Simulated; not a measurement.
# AcBr3: band edges against volume, part 2 of 4

How does the volume move the gap of AcBr3?

DFT PBEsol, scalar-relativistic, plane waves, PAW.

So far, gap on the ground-state mesh (eV): step 2 (run at the given cell) 4.02; step 3 (effective masses) 4.02.

The database entry behind the starting cell is an old determination (1948), so it need not match the best structure at ambient conditions.

**4. Another volume, V/V0 1.05**

Only what the input leaves free is relaxed, among it some of the cell's degrees of freedom.

The next volume of the series.

The cell differs from the one that the last finished run ended in (a 8.070 → 8.202 Å, b 8.070 → 8.202 Å, c 4.690 → 4.767 Å).

The input, input.yaml:

```yaml
crystal:
  lattice:
    - [8.2023185945, 0.0, 0.0]
    - [-4.1011592972, 7.1034162728, 0.0]
    - [0.0, 0.0, 4.7668989135]
  atoms:
    - { symbol: Ac, position: [0.3333333333, 0.6666666667, 0.25] }
    - { symbol: Ac, position: [0.6666666667, 0.3333333333, 0.75] }
    - { symbol: Br, position: [0.3868378523, 0.301079686, 0.25] }
    - { symbol: Br, position: [0.0857581664, 0.3868378523, 0.75] }
    - { symbol: Br, position: [0.698920314, 0.0857581664, 0.25] }
    - { symbol: Br, position: [0.6131621477, 0.698920314, 0.75] }
    - { symbol: Br, position: [0.9142418336, 0.6131621477, 0.25] }
    - { symbol: Br, position: [0.301079686, 0.9142418336, 0.75] }
kpoints:
  mp_grid: { grid: [3, 3, 6] }
hamiltonian:
  xc: pbesol
scf:
  occupations: { method: gaussian, width: 0.02 }
output:
  forces: true
  stress: true
  eigenvalues: true
  write_density: true
  write_potential: true
  elf: true
  volumetric_format: npy
relax:
  adjacent_minimum: "off"
  f_tol: 0.001
  max_steps: 60
  cell: { stress_tol: 0.02, fix: [volume] }
```

Command:

```
$ dft run input.yaml --threads 4 --pin off --max-ram 9216MiB --backend cpu --events-out ev --progress --plain --runs-dir out
```

Numbers of over 12 decimals in the logs are rounded to 6 here.

The log of the run:

```text
[...]
Crystal: 8 atoms, lattice volume = 277.741 Å³
Basis set: ecut = 590 eV, 8995 PW (Γ), exchange–correlation on 150×150×90 points (8 copies of the dense FFT grid, shifted against one another)
Bands: 51, of which v1, the nominal top of the filled ones, is band 42 counted from 1 (41 counted from 0)
Symmetry: 12 space group operations
[...]
k-points: 12 of 54
[...]
SCF iter   1: F=—  HF=-48159.634034 eV  |F-HF|=—  |Δ(HF+E_count)|=         —  Δρ=5.73e-2  dr2=2.97e1  ethr=3.10e-3  ⟨swp⟩=19.8  Hψ=4661  notcnv=0
[...]
SCF iter   9: F=-48152.315487 eV  HF=-48152.315487 eV  |F-HF|=3.31e-9  |Δ(HF+E_count)|=   1.84e-6  Δρ=3.28e-6  dr2=3.80e-8  ethr=1.19e-10  ⟨swp⟩=29.9  Hψ=7618  notcnv=0
SCF 1 converged in 9 iterations: F = -48152.315487 eV  dr2 = 3.80e-8
[...]
relax step   1: F+E_penalty+E_count = -48152.31548736 eV  Δ(F+E_penalty+E_count) = +0.000e0 eV  max|allowed force component| = 1.793e-1 eV/Å  Δτ_max = 0.0000 Å  P = -2.275 GPa  Ω = 277.741 Å³  fix = [volume]  reactions: volume -2.275 GPa  (9 SCF iters, dr2 threshold 1.00e-7 eV, accepted)
Basis set: ecut = 590 eV, 9055 PW (Γ), exchange–correlation on 150×150×90 points (8 copies of the dense FFT grid, shifted against one another)
[...]
SCF iter   6: F=-48152.353214 eV  HF=-48152.353214 eV  |F-HF|=1.38e-7  |Δ(HF+E_count)|=   1.14e-6  Δρ=4.01e-6  dr2=8.43e-8  ethr=9.52e-10  ⟨swp⟩=18.1  Hψ=5810  notcnv=0
SCF 2 converged in 6 iterations: F = -48152.353214 eV  dr2 = 8.43e-8
relax step   2: F+E_penalty+E_count = -48152.35321423 eV  Δ(F+E_penalty+E_count) = -3.773e-2 eV  max|allowed force component| = 1.158e-2 eV/Å  Δτ_max = 0.0575 Å  P = -1.489 GPa  Ω = 277.741 Å³  energy of the carried Pulay correction = -2.550e-18 eV  fix = [volume]  reactions: volume -1.489 GPa  (6 SCF iters, dr2 threshold 8.00e-7 eV, accepted)
[...]
SCF iter   5: F=-48152.354967 eV  HF=-48152.354967 eV  |F-HF|=1.18e-8  |Δ(HF+E_count)|=   9.05e-8  Δρ=1.38e-6  dr2=1.01e-8  ethr=9.83e-11  ⟨swp⟩=16.4  Hψ=5513  notcnv=0
SCF 3 converged in 5 iterations: F = -48152.354967 eV  dr2 = 1.01e-8
relax step   3: F+E_penalty+E_count = -48152.35496657 eV  Δ(F+E_penalty+E_count) = -1.752e-3 eV  max|allowed force component| = 8.597e-3 eV/Å  Δτ_max = 0.0037 Å  P = -1.425 GPa  Ω = 277.741 Å³  energy of the carried Pulay correction = -2.550e-18 eV  fix = [volume]  reactions: volume -1.425 GPa  (5 SCF iters, dr2 threshold 8.26e-8 eV, accepted)
[...]
relax step   4: F+E_penalty+E_count = -48152.35544429 eV  Δ(F+E_penalty+E_count) = -4.777e-4 eV  max|allowed force component| = 1.328e-2 eV/Å  Δτ_max = 0.0059 Å  P = -1.473 GPa  Ω = 277.741 Å³  energy of the carried Pulay correction = +1.275e-18 eV  fix = [volume]  reactions: volume -1.473 GPa  (6 SCF iters, dr2 threshold 2.02e-8 eV, accepted)
[...]
relax step   5: F+E_penalty+E_count = -48152.35558336 eV  Δ(F+E_penalty+E_count) = -1.391e-4 eV  max|allowed force component| = 1.420e-3 eV/Å  Δτ_max = 0.0035 Å  P = -1.427 GPa  Ω = 277.741 Å³  energy of the carried Pulay correction = -6.374e-19 eV  fix = [volume]  reactions: volume -1.427 GPa  (5 SCF iters, dr2 threshold 1.10e-8 eV, accepted)
[...]
relax step   6: F+E_penalty+E_count = -48152.35558545 eV  Δ(F+E_penalty+E_count) = -2.084e-6 eV  max|allowed force component| = 1.730e-4 eV/Å  Δτ_max = 0.0005 Å  P = -1.425 GPa  Ω = 277.741 Å³  energy of the carried Pulay correction = -1.912e-18 eV  fix = [volume]  reactions: volume -1.425 GPa  (5 SCF iters, dr2 threshold 1.26e-10 eV, accepted)
[...]
SCF iter   5: F=-48152.355593 eV  HF=-48152.355593 eV  |F-HF|=4.37e-11  |Δ(HF+E_count)|=   5.03e-9  Δρ=5.01e-8  dr2=6.32e-12  ethr=1.00e-12  ⟨swp⟩=12.1  Hψ=3909  notcnv=0
SCF 7 converged in 5 iterations: F = -48152.355593 eV  dr2 = 6.32e-12
relax step   7: F+E_penalty+E_count = -48152.35559328 eV  Δ(F+E_penalty+E_count) = -7.829e-6 eV  max|allowed force component| = 1.770e-4 eV/Å  Δτ_max = 0.0000 Å  P = -1.425 GPa  Ω = 277.741 Å³  fix = [volume]  reactions: volume -1.425 GPa  stress off target by 2.13e-5 GPa on what of the cell is left free  SCF on the basis re-selected at this cell (its energy is not comparable with the rows above)  (5 SCF iters)
basis re-selected at this cell: Δ(F+E_penalty+E_count) = -7.829e-6 eV, ΔP = +0.000 GPa vs the last step (what re-selecting the basis moved, of the pressure what is left beyond the Pulay correction that the steps carried, after the strain that the cell walked since its last selection, with what the two solves' SCF thresholds leave and, on support functions, any second-order correction that the steps lacked; it is no m [...]
SCF converged after 5 iterations
Free energy (F): -48152.355593 eV
[...]
Internal energy: -48152.355593 eV  (E = F + TS)
E sigma→0 (E₀):  -48152.355593 eV
Fermi energy:    6.442324 eV
[...]
--- Forces (eV/Å), atoms counted from 1 ---
  atom   1  Ac    -0.00000000     0.00000000     0.00000000
  atom   2  Ac     0.00000000    -0.00000000    -0.00000000
  atom   3  Br     0.00011614    -0.00013729    -0.00000000
  atom   4  Br     0.00017697     0.00003193     0.00000000
  atom   5  Br     0.00006083     0.00016923     0.00000000
  atom   6  Br    -0.00011614     0.00013729     0.00000000
  atom   7  Br    -0.00017697    -0.00003193     0.00000000
  atom   8  Br    -0.00006083    -0.00016923    -0.00000000
  max |Σ_I F_I| component: 1.60e-18 eV/Å
--- Stress (GPa, compression-positive) ---
       -1.424814       0.000000      -0.000000
       -0.000000      -1.424814      -0.000000
       -0.000000      -0.000000      -1.424846
  P = ⅓ Tr σ = -1.4248 GPa (-14.248 kbar)
--- Band table (eV; the first three rows and the last of 12) ---
  k-point 0: bands = [... 38 lower, 4.0120, 4.3200, 4.4250, 4.4250, 8.4596, 8.9784, 8.9784, 9.0699, ... 5 higher]
  k-point 1: bands = [... 38 lower, 3.9078, 3.9789, 4.2847, 4.2847, 8.6490, 8.9797, 8.9797, 9.6531, ... 5 higher]
  k-point 2: bands = [... 38 lower, 3.7595, 3.8321, 4.1065, 4.1065, 9.1186, 9.2499, 9.2499, 9.7892, ... 5 higher]
  k-point 11: bands = [... 38 lower, 4.0253, 4.0253, 4.1390, 4.1390, 9.6383, 9.6383, 9.7967, 9.7967, ... 5 higher]
--- Relaxed structure (6 steps of the walk, 6 accepted, 1 SCFs on fresh bases) ---
  F+E_penalty+E_count = -48152.35559328 eV   max|allowed force component| = 1.770e-4 eV/Å   (the final SCF, on the basis selected at the relaxed cell)
  cell:  # Å, volume = 277.7409 Å³
    - [8.280255, -2.9141977699831116e-11, 0.0]
    - [-4.140128, 7.170911, 0.0]
    - [0.0, 0.0, 4.677586]
  atoms:
    - { symbol: Ac, position: [0.333333, 0.666667, 0.250000] }
    - { symbol: Ac, position: [0.666667, 0.333333, 0.750000] }
    - { symbol: Br, position: [0.394105, 0.307415, 0.250000] }
    - { symbol: Br, position: [0.086690, 0.394105, 0.750000] }
    - { symbol: Br, position: [0.692585, 0.086690, 0.250000] }
    - { symbol: Br, position: [0.605895, 0.692585, 0.750000] }
    - { symbol: Br, position: [0.913310, 0.605895, 0.250000] }
    - { symbol: Br, position: [0.307415, 0.913310, 0.750000] }
```

Wall time 49 s (4 threads of Arm Neoverse V1, shared host); peak memory 1.4 GiB; 3.1 min of CPU time.

The steps of the relaxation:

| step | energy less that of the first step (eV) | largest force component (eV/Å) | pressure (GPa) | volume (Å³) |
| --- | --- | --- | --- | --- |
| 1 | 0.0000 | 0.1793 | -2.27 | 277.74 |
| 2 | -0.0377 | 0.0116 | -1.49 | 277.74 |
| 3 | -0.0395 | 0.0086 | -1.43 | 277.74 |
| 4 | -0.0400 | 0.0133 | -1.47 | 277.74 |
| 5 | -0.0401 | 0.0014 | -1.43 | 277.74 |
| 6 | -0.0401 | 0.0002 | -1.42 | 277.74 |
| 7* | -0.0401 | 0.0002 | -1.42 | 277.74 |

Relaxation steps marked * repeat the geometry before them on a plane-wave basis chosen anew for their cell, so energy and pressure can jump there.

The run keeps the 12 symmetry operations that it works with, so distortions that break them were not tested.

| conventional cell, symmetrised | before | after | change |
| --- | --- | --- | --- |
| a (Å) | 8.202 | 8.280 | +1.0 % |
| b (Å) | 8.202 | 8.280 | +1.0 % |
| c (Å) | 4.767 | 4.678 | -1.9 % |
| volume (Å³/atom) | 34.72 | 34.72 | +0.0 % |

The atoms that moved most (Å, as changes of fractional coordinates times the final cell):

| atom | dx | dy | dz | length |
| --- | --- | --- | --- | --- |
| Br6 | -0.034 | -0.045 | 0.000 | 0.057 |
| Br7 | 0.022 | -0.052 | 0.000 | 0.057 |
| Br8 | 0.056 | -0.007 | 0.000 | 0.057 |
| Br4 | -0.022 | 0.052 | 0.000 | 0.057 |
| Br3 | 0.034 | 0.045 | 0.000 | 0.057 |
| Br5 | -0.056 | 0.007 | 0.000 | 0.057 |

Numbers from this step:

```yaml
free_energy: -48152.3556 eV
pressure: -1.425 GPa
energy_per_atom: -6019.0444 eV
volume_per_atom: 34.72 Å³/atom
gap_on_the_ground_state_mesh: 4.035 eV
direct_gap_on_the_ground_state_mesh: 4.035 eV
```

ELF in the ab plane at fractional z = 0.250, with atoms of Ac and Br within 0.2 Å of it. It is the smooth field of the valence electrons, not physical close to the nuclei.

Ten even steps from '_' (0.00) to '@' (0.90), each cell a mean:
```
____________________..++%%@@@@@@@@%%**::______
____________________..--**%%%%%%##==..________
::..______________......::==++==::__________..
++==::..______::==++++--......__________..--++
%%##++::____--**######**::____________..++##%%
@@%%##::__--####++++####::__________..++%%@@@@
@@@@##::::##**..__::##**..__________++%%@@@@@@
@@@@**::++##--____==##==__________--%%@@##----
@@@@==::**##::..--##**..________..**@@%%::__::
@@##::--####****##**::__________::##@@++__..**
%%==..::**######++::::----::____--%%@@##++##@@
==..__..--++==::::==##%%##++..__--##@@@@@@@@%%
..________....--##@@@@@@%%**::..--**%%%%%%**==
____________==%%@@%%%%@@@@##::__..--====--::__
__________--%%@@##::::%%@@**::____......______
________::**@@%%..__::%%%%++..__..........____
________==%%@@**....**@@**::..::==****++==..__
______::**@@@@%%##%%@@##::..--##%%@@@@%%##--__
______--##@@@@@@@@@@**::..==##@@%%%%@@@@%%==__
______--**%%@@%%%%++::__--##@@**::--@@@@%%==__
______--++****++--..__..**@@##..__--@@@@##--__
______..::::....______==%%@@++__..##@@%%++::__
____________________..++%%@@##**%%@@%%**--____
```
Columns run along a (8.3 Å), rows up along b (8.3 Å). Atoms in or near the plane, at fractional coordinates: Ac at (0.33, 0.67), Br at (0.39, 0.31), Br at (0.69, 0.09), Br at (0.91, 0.61).

Valence density in the ab plane at fractional z = 0.250, with atoms of Ac and Br within 0.2 Å of it. It is the smooth field of the valence electrons, not physical close to the nuclei.

Values in e/Å³, 12 rows by 16 columns, each cell a mean:
```
 0  0  0  0  0  0  0  0  0  1  1  0  0  0  0  0
 0  0  0  0  0  0  0  0  0  0  0  0  0  0  0  0
 0  0  0  0  0  2  2  1  0  0  0  0  0  0  0  0
 1  0  0  1  4 13  8  1  0  0  0  0  0  0  1  1
 1  0  0  1  7  7  3  0  0  0  0  0  0  1  1  1
 0  0  0  1  1  1  0  0  0  0  0  0  1  1  1  1
 0  0  0  0  0  0  0  1  0  0  0  0  0  0  0  0
 0  0  0  0  0  1  1  1  1  0  0  0  0  0  0  0
 0  0  0  0  1  1  1  1  0  0  0  0  0  0  0  0
 0  0  0  0  1  1  1  0  0  0  0  1  1  0  0  0
 0  0  0  0  0  0  0  0  0  1  1  1  1  0  0  0
 0  0  0  0  0  0  0  0  0  1  1  1  1  0  0  0
```
Columns run along a (8.3 Å), rows up along b (8.3 Å). Atoms in or near the plane, at fractional coordinates: Ac at (0.33, 0.67), Br at (0.39, 0.31), Br at (0.69, 0.09), Br at (0.91, 0.61).

Electrostatic potential energy in the ab plane at fractional z = 0.250, with atoms of Ac and Br within 0.2 Å of it. With pseudopotentials it is smooth inside the atoms' cores, unlike the true potential.

Ten even steps from '_' (-73 eV) to '@' (12 eV), each cell a mean:
```
@@@@@@@@@@@@@@@@@@@@@@@@@@%%####%%@@@@@@@@@@@@
@@@@@@@@@@@@@@@@@@@@@@@@@@@@@@@@@@@@@@@@@@@@@@
@@@@@@@@@@@@@@@@@@@@%%@@@@@@@@@@@@@@@@@@@@@@@@
@@@@@@@@@@@@@@%%%%####%%@@@@@@@@@@@@@@@@@@@@@@
@@@@@@@@@@@@%%##++++**##%%@@@@@@@@@@@@@@@@@@@@
%%@@@@@@@@%%**::____--##%%@@@@@@@@@@@@@@@@@@%%
**%%@@@@%%**..::++__--##%%@@@@@@@@@@@@@@%%++==
==%%@@@@##==__%%**__++%%@@@@@@@@@@@@@@##--....
++%%@@%%##::__--..--##%%@@@@@@@@@@@@%%==______
##@@@@%%**--__..==##%%@@@@@@@@@@@@@@##::____::
@@@@@@%%##**++**##%%@@@@@@@@@@@@@@@@##--..--##
@@@@@@%%%%%%%%%%@@@@@@@@@@@@@@@@@@@@%%####%%@@
@@@@@@@@@@@@@@@@@@%%%%%%@@@@@@@@@@@@@@@@@@@@@@
@@@@@@@@@@@@@@@@##++--++%%@@@@@@@@@@@@@@@@@@@@
@@@@@@@@@@@@@@##--____==%%@@@@@@@@@@@@@@@@@@@@
@@@@@@@@@@@@%%==______++%%@@@@@@@@@@@@@@@@@@@@
@@@@@@@@@@@@##::____--%%@@@@@@@@@@@@@@@@@@@@@@
@@@@@@@@@@@@##--::==##@@@@@@@@@@@@%%%%@@@@@@@@
@@@@@@@@@@@@%%####%%@@@@@@@@@@##++==**%%@@@@@@
@@@@@@@@@@@@@@@@@@@@@@@@@@@@##--__..==%%@@@@@@
@@@@@@@@@@@@@@@@@@@@@@@@@@%%--____..**@@@@@@@@
@@@@@@@@@@@@@@@@@@@@@@@@@@##::____--%%@@@@@@@@
@@@@@@@@@@@@@@@@@@@@@@@@@@**--::==%%@@@@@@@@@@
```
Columns run along a (8.3 Å; values clipped at the 3rd and 97th percentile), rows up along b (8.3 Å). Atoms in or near the plane, at fractional coordinates: Ac at (0.33, 0.67), Br at (0.39, 0.31), Br at (0.69, 0.09), Br at (0.91, 0.61).

The relaxation ends with a largest force component of 1.8e-4 eV/Å.

**5. Band mesh and path, V/V0 1.05**

A mesh of 6×6×8 points at fixed density shows where the extrema lie and feeds the interpolation.

The input, input.yaml:

```yaml
crystal:
  lattice:
    - [8.2802550333, 0.0, 0.0]
    - [-4.1401275166, 7.1709112086, 0.0]
    - [0.0, 0.0, 4.6775860328]
  atoms:
    - { symbol: Ac, position: [0.3333333333, 0.6666666667, 0.25] }
    - { symbol: Ac, position: [0.6666666667, 0.3333333333, 0.75] }
    - { symbol: Br, position: [0.3941048838, 0.3074151317, 0.25] }
    - { symbol: Br, position: [0.0866897521, 0.3941048838, 0.75] }
    - { symbol: Br, position: [0.6925848683, 0.0866897521, 0.25] }
    - { symbol: Br, position: [0.6058951162, 0.6925848683, 0.75] }
    - { symbol: Br, position: [0.9133102479, 0.6058951162, 0.25] }
    - { symbol: Br, position: [0.3074151317, 0.9133102479, 0.75] }
kpoints:
  mp_grid: { grid: [3, 3, 6] }
  band_path:
    path:
      - [[0.0, 0.0, 0.0], [0.5, 0.0, 0.0], [0.33333333, 0.33333333, 0.0], [0.0, 0.0, 0.0], [0.0, 0.0, 0.5], [0.5, 0.0, 0.5], [0.33333333, 0.33333333, 0.5], [0.0, 0.0, 0.5]]
      - [[0.5, 0.0, 0.5], [0.5, 0.0, 0.0]]
      - [[0.33333333, 0.33333333, 0.5], [0.33333333, 0.33333333, 0.0]]
    npoints: 8
hamiltonian:
  xc: pbesol
scf:
  occupations: { method: gaussian, width: 0.01 }
  n_extra_bands: 14
output:
  eigenvalues: true
  boltztrap: { nscf_kmesh: [6, 6, 8] }
checkpoint:
  read: start.run
  write: ck
  compress: false
  write_wavefunctions: false
  write_every: 100000
```

The log of the run:

```text
[...]
Crystal: 8 atoms, lattice volume = 277.741 Å³
Basis set: ecut = 590 eV, 9043 PW (Γ)
Bands: 56, of which v1, the nominal top of the filled ones, is band 42 counted from 1 (41 counted from 0)
Symmetry: 12 space group operations
[...]
k-points: 12 of 54
[...]
SCF iter   3: F=-48152.355590 eV  HF=-48152.355590 eV  |F-HF|=3.42e-10  |Δ(HF+E_count)|=  2.69e-10  Δρ=5.00e-7  dr2=5.16e-10  ethr=1.60e-12  ⟨swp⟩=1.0  Hψ=1393  notcnv=0
SCF 1 converged in 3 iterations: F = -48152.355590 eV  dr2 = 5.16e-10
[...]
SCF converged after 3 iterations
Free energy (F): -48152.355590 eV
[...]
Internal energy: -48152.355590 eV  (E = F + TS)
E sigma→0 (E₀):  -48152.355590 eV
Fermi energy:    6.442298 eV
[...]
--- Band table (eV; the first three rows and the last of 12) ---
  k-point 0: bands = [... 38 lower, 4.0120, 4.3200, 4.4250, 4.4250, 8.4596, 8.9784, 8.9784, 9.0699, ... 10 higher]
  k-point 1: bands = [... 38 lower, 3.9078, 3.9789, 4.2847, 4.2847, 8.6490, 8.9797, 8.9797, 9.6531, ... 10 higher]
  k-point 2: bands = [... 38 lower, 3.7595, 3.8320, 4.1065, 4.1065, 9.1186, 9.2499, 9.2499, 9.7892, ... 10 higher]
  k-point 11: bands = [... 38 lower, 4.0253, 4.0253, 4.1389, 4.1389, 9.6383, 9.6383, 9.7967, 9.7967, ... 10 higher]
```

It took 40 s on 4 threads; peak memory 1.7 GiB.

The electronic bands at the labelled points (eV, zero at the Fermi level of the run; v1 is the highest filled band, c1 the lowest empty one):

| point | v4 | v3 | v2 | v1 | c1 | c2 | c3 | c4 |
| --- | --- | --- | --- | --- | --- | --- | --- | --- |
| Γ | -2.43 | -2.12 | -2.02 | -2.02 | 2.02 | 2.54 | 2.54 | 2.63 |
| halfway | -2.36 | -2.27 | -2.27 | -2.03 | 2.19 | 2.44 | 2.62 | 2.95 |
| M | -2.59 | -2.54 | -2.29 | -1.99 | 2.31 | 2.44 | 2.65 | 2.88 |
| halfway | -2.58 | -2.49 | -2.24 | -2.05 | 2.35 | 2.44 | 2.67 | 2.84 |
| K | -2.69 | -2.38 | -2.15 | -2.15 | 2.44 | 2.44 | 2.60 | 2.76 |
| halfway | -2.48 | -2.31 | -2.19 | -2.06 | 2.23 | 2.49 | 2.56 | 3.02 |
| Γ | -2.43 | -2.12 | -2.02 | -2.02 | 2.02 | 2.54 | 2.54 | 2.63 |
| halfway | -2.76 | -2.52 | -2.27 | -2.27 | 2.41 | 2.62 | 2.62 | 3.35 |
| A | -2.47 | -2.47 | -2.47 | -2.47 | 3.42 | 3.42 | 3.42 | 3.42 |
| halfway | -2.49 | -2.49 | -2.39 | -2.39 | 3.24 | 3.24 | 3.41 | 3.41 |
| L | -2.45 | -2.45 | -2.28 | -2.28 | 3.06 | 3.06 | 3.41 | 3.41 |
| halfway | -2.43 | -2.43 | -2.29 | -2.29 | 3.13 | 3.13 | 3.38 | 3.38 |
| H | -2.42 | -2.42 | -2.30 | -2.30 | 3.20 | 3.20 | 3.35 | 3.35 |
| halfway | -2.48 | -2.48 | -2.37 | -2.37 | 3.23 | 3.23 | 3.39 | 3.39 |
| A | -2.47 | -2.47 | -2.47 | -2.47 | 3.42 | 3.42 | 3.42 | 3.42 |
| jump to L | -2.45 | -2.45 | -2.28 | -2.28 | 3.06 | 3.06 | 3.41 | 3.41 |
| halfway | -2.45 | -2.31 | -2.28 | -2.18 | 2.62 | 2.71 | 2.89 | 3.23 |
| M | -2.59 | -2.54 | -2.29 | -1.99 | 2.31 | 2.44 | 2.65 | 2.88 |
| jump to H | -2.42 | -2.42 | -2.30 | -2.30 | 3.20 | 3.20 | 3.35 | 3.35 |
| halfway | -2.52 | -2.37 | -2.20 | -2.20 | 2.71 | 2.71 | 2.88 | 3.23 |
| K | -2.69 | -2.38 | -2.15 | -2.15 | 2.44 | 2.44 | 2.60 | 2.76 |

On this path the gap is indirect, 4.01 eV, with the valence top at M and the conduction bottom at Γ. The least direct gap is 4.03 eV.

(Continued in part 3 of 4.)

[Launcher and loader lines and one remark on files are left out of these logs.]

[Logs are printed without paths, hosts, clocks, repeated set-up lines and the standing remarks that a program may print on its own settings, such as how far it seeks lower states.]

[Hosts, paths, dates, database ids (printed as entryN), source tags and the programs' standing remarks are cut or masked in the printed files.]
